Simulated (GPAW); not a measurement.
The Se K edge of atom 1 in Li2Se (Fm-3m), with 8 Li at 2.60 Å (cubic, site symmetry m-3m), was computed in 2 ways: full core hole (charged cell) and no core hole. Program and functional: GPAW, PBE, Gaussian full width 2.33 eV up to 4 eV, rising linearly to 3.5 eV at 25 eV; cells of 3 and 12 atoms (the run without a hole in the smaller).

Each run is counted from its own lowest empty level or Fermi level and scaled to a mean of 1 over its first 20 eV.

| E (eV) | run 1 | run 2 |
| --- | --- | --- |
| -2.0 | 0.00 | 0.00 |
| -1.0 | 0.02 | 0.01 |
| 0.0 | 0.11 | 0.10 |
| 1.0 | 0.32 | 0.30 |
| 2.0 | 0.64 | 0.57 |
| 3.0 | 1.09 | 0.83 |
| 4.0 | 1.60 | 1.16 |
| 5.0 | 1.91 | 1.54 |
| 6.0 | 1.72 | 1.65 |
| 7.0 | 1.36 | 1.48 |
| 8.0 | 1.03 | 1.33 |
| 9.0 | 0.81 | 1.05 |
| 10.0 | 0.93 | 0.94 |
| 11.0 | 1.19 | 1.14 |
| 12.0 | 1.17 | 1.28 |
| 13.0 | 0.92 | 1.13 |
| 14.0 | 0.77 | 0.90 |
| 15.0 | 0.79 | 0.80 |
| 16.0 | 0.82 | 0.79 |
| 17.0 | 0.81 | 0.83 |
| 18.0 | 0.78 | 0.88 |
| 19.0 | 0.77 | 0.85 |
| 20.0 | 0.83 | 0.78 |
| 21.0 | 0.90 | 0.77 |
| 22.0 | 0.89 | 0.82 |
| 23.0 | 0.80 | 0.83 |
| 24.0 | 0.69 | 0.75 |
| 25.0 | 0.64 | 0.62 |
| 26.0 | 0.73 | 0.58 |
| 27.0 | 0.89 | 0.67 |
| 28.0 | 1.00 | 0.81 |
| 29.0 | 1.01 | 0.91 |
| 30.0 | 0.99 | 0.94 |
| 31.0 | 1.02 | 0.93 |

Q: Which run is which?

Run 1: full core hole (charged cell) (area from −2 to 6 eV 6.6, main maxima 5.2 eV (1.92), 11.4 eV (1.23), 16.4 eV (0.82) and 21.4 eV (0.91)). Run 2: no core hole (area from −2 to 6 eV 5.3, main maxima 5.8 eV (1.67), 12.0 eV (1.28), 18.2 eV (0.88) and 22.8 eV (0.83)). With each curve scaled to its own mean, the area from −2 to 6 eV with the hole is 6.6 against 5.3, and the centre of weight from −1 to 20 eV moves by -0.4 eV: the hole pulls the absorber's empty states down.

Wall times of the underlying runs (GPAW, PBE, Li2Se, cutoff 500 eV), all on 4 MPI ranks of Intel Xeon 6975P-C (Granite Rapids), shared host:

| run | atoms | k-mesh | spectrum's k-mesh | empty bands | core hole | wall time |
| --- | --- | --- | --- | --- | --- | --- |
| SCF | 3 | 7×7×7 | – | – | – | 4 s |
| core-level spectrum | 3 | 7×7×7 | 6×6×6 | 36 | – | 17 s |
| core-level spectrum | 12 | 3×3×3 | 3×3×3 | 132 | FCH | 13 s |

[Hosts, paths, dates, database ids (printed as entryN), source tags and the programs' standing remarks are cut or masked in the printed files.]

[Lists of maxima count a maximum above −3 eV only where it reaches 4 % of the highest in the window and stands out from its surroundings by 2 % of it (1.5 % where it reaches 55 %); shoulders and weaker maxima are passed over, and of the rest the first, up to two pre-edge ones and the few strongest are named.]
